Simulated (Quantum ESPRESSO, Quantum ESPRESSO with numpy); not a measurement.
## AlP: gap against imposed strain, fitted and tested on a withheld row

The database entry behind the starting cell differs from later determinations by our own check (0.1 to 0.3 % short, probably kX units), so it need not match the best structure at ambient conditions.

System: AlP, 1 Al and 1 P in the cell. From the study “AlP under uniaxial strain along [110]”.

Method: DFT PBE, scalar-relativistic, plane waves, PseudoDojo norm-conserving pseudopotentials, table sr-pbe-0.4.1-standard (Quantum ESPRESSO 7.5). Settings shared by all rows: cutoff 44 Ry, 8×8×8 k-mesh. Under compression the gap changes by -88 meV for each per cent of compression (line through 5 points, worst residual 2 meV). Under tension the gap changes by -63 meV for each per cent of tension (line through 5 points, worst residual 3 meV). The strain splits the valence top: the next level lies 87 meV below it at -1 % and 4 meV below it at +1 %. Without spin–orbit coupling, spacings that are not well above its splitting, and the hole masses, are not those of the real crystal. Semilocal functionals usually give gaps that are too small, and light masses that are too light along with them.

Strain along [110] imposed, the two axes across it free; first free axis [1-10], second [001].

Results; the value marked ? is withheld:

```csv
imposed strain,gap (eV)
-0.02,1.4495
-0.015,?
-0.01,1.5405
-0.005,1.5835
0,1.6251
0.005,1.5982
0.01,1.5670
0.015,1.5346
0.02,1.4984
```

Choose a law, fit it, and give the withheld gap (imposed strain = -0.015).

**Law.** Strain of this kind splits degenerate edges, and another branch bounds the gap on each side of zero, so two straight lines meet in a kink at x = 0, where x is the imposed strain. In symbols, E_g = c0 + c1 min(x, 0) + c2 max(x, 0), with gap in eV.

**Fit.** Least squares on 8 rows gives c0 = 1.62833, c1 = 8.91238 and c2 = -6.3579.

```csv
imposed strain,computed,fit,computed − fit
-0.02,1.4495,1.45008,-0.00058
-0.01,1.5405,1.53921,0.00129
-0.005,1.5835,1.58377,-0.00027
0,1.6251,1.62833,-0.00323
0.005,1.5982,1.59654,0.00166
0.01,1.5670,1.56475,0.00225
0.015,1.5346,1.53296,0.00164
0.02,1.4984,1.50117,-0.00277
```

The gap moves by -89.1 meV for each per cent of compression and by -63.6 meV for each per cent of tension.

**Prediction.** At imposed strain = -0.015 the law predicts 1.49464 eV. The computed value is 1.4957 eV, 0.00106 above the prediction (0.1 % of it). The row lies between fitted rows, so this is an interpolation. The miss is smaller than the rms residual of the fit, 0.00196.

Wall times in the study that this comes from, which may hold more runs than are used here (Quantum ESPRESSO's pw.x, PBE, AlP, 2 atoms, cutoff 44 Ry), all on 4 MPI ranks of Arm Neoverse V1, shared host:

| run | k-mesh | dense mesh | runs | wall time |
| --- | --- | --- | --- | --- |
| SCF | 6×6×6 | – | 1 | 1.3 s |
| cell relaxation | 8×8×8 | – | 1 | 7.1 s |
| SCF | 8×8×8 | – | 2 | 1.9 to 2.2 s each |
| states at fixed density | 16×16×16 | 16×16×16 | 1 | 7 s |
| bands at fixed density | – | – | 18 | 3 to 9.5 s each |
| relaxation of atoms | 8×8×8 | – | 11 | 9.4 to 11 s each |
| states at fixed density | 8×8×8 | 8×8×8 | 8 | 5 to 5.2 s each |

Each time is that of one step. Some steps read the files of earlier runs, which need not all be listed here.

[Launcher and loader lines and one remark on files are left out of these logs.]

[Logs are printed without paths, hosts, clocks, repeated set-up lines and the standing remarks that a program may print on its own settings, such as how far it seeks lower states.]

[Hosts, paths, dates, database ids (printed as entryN), source tags and the programs' standing remarks are cut or masked in the printed files.]
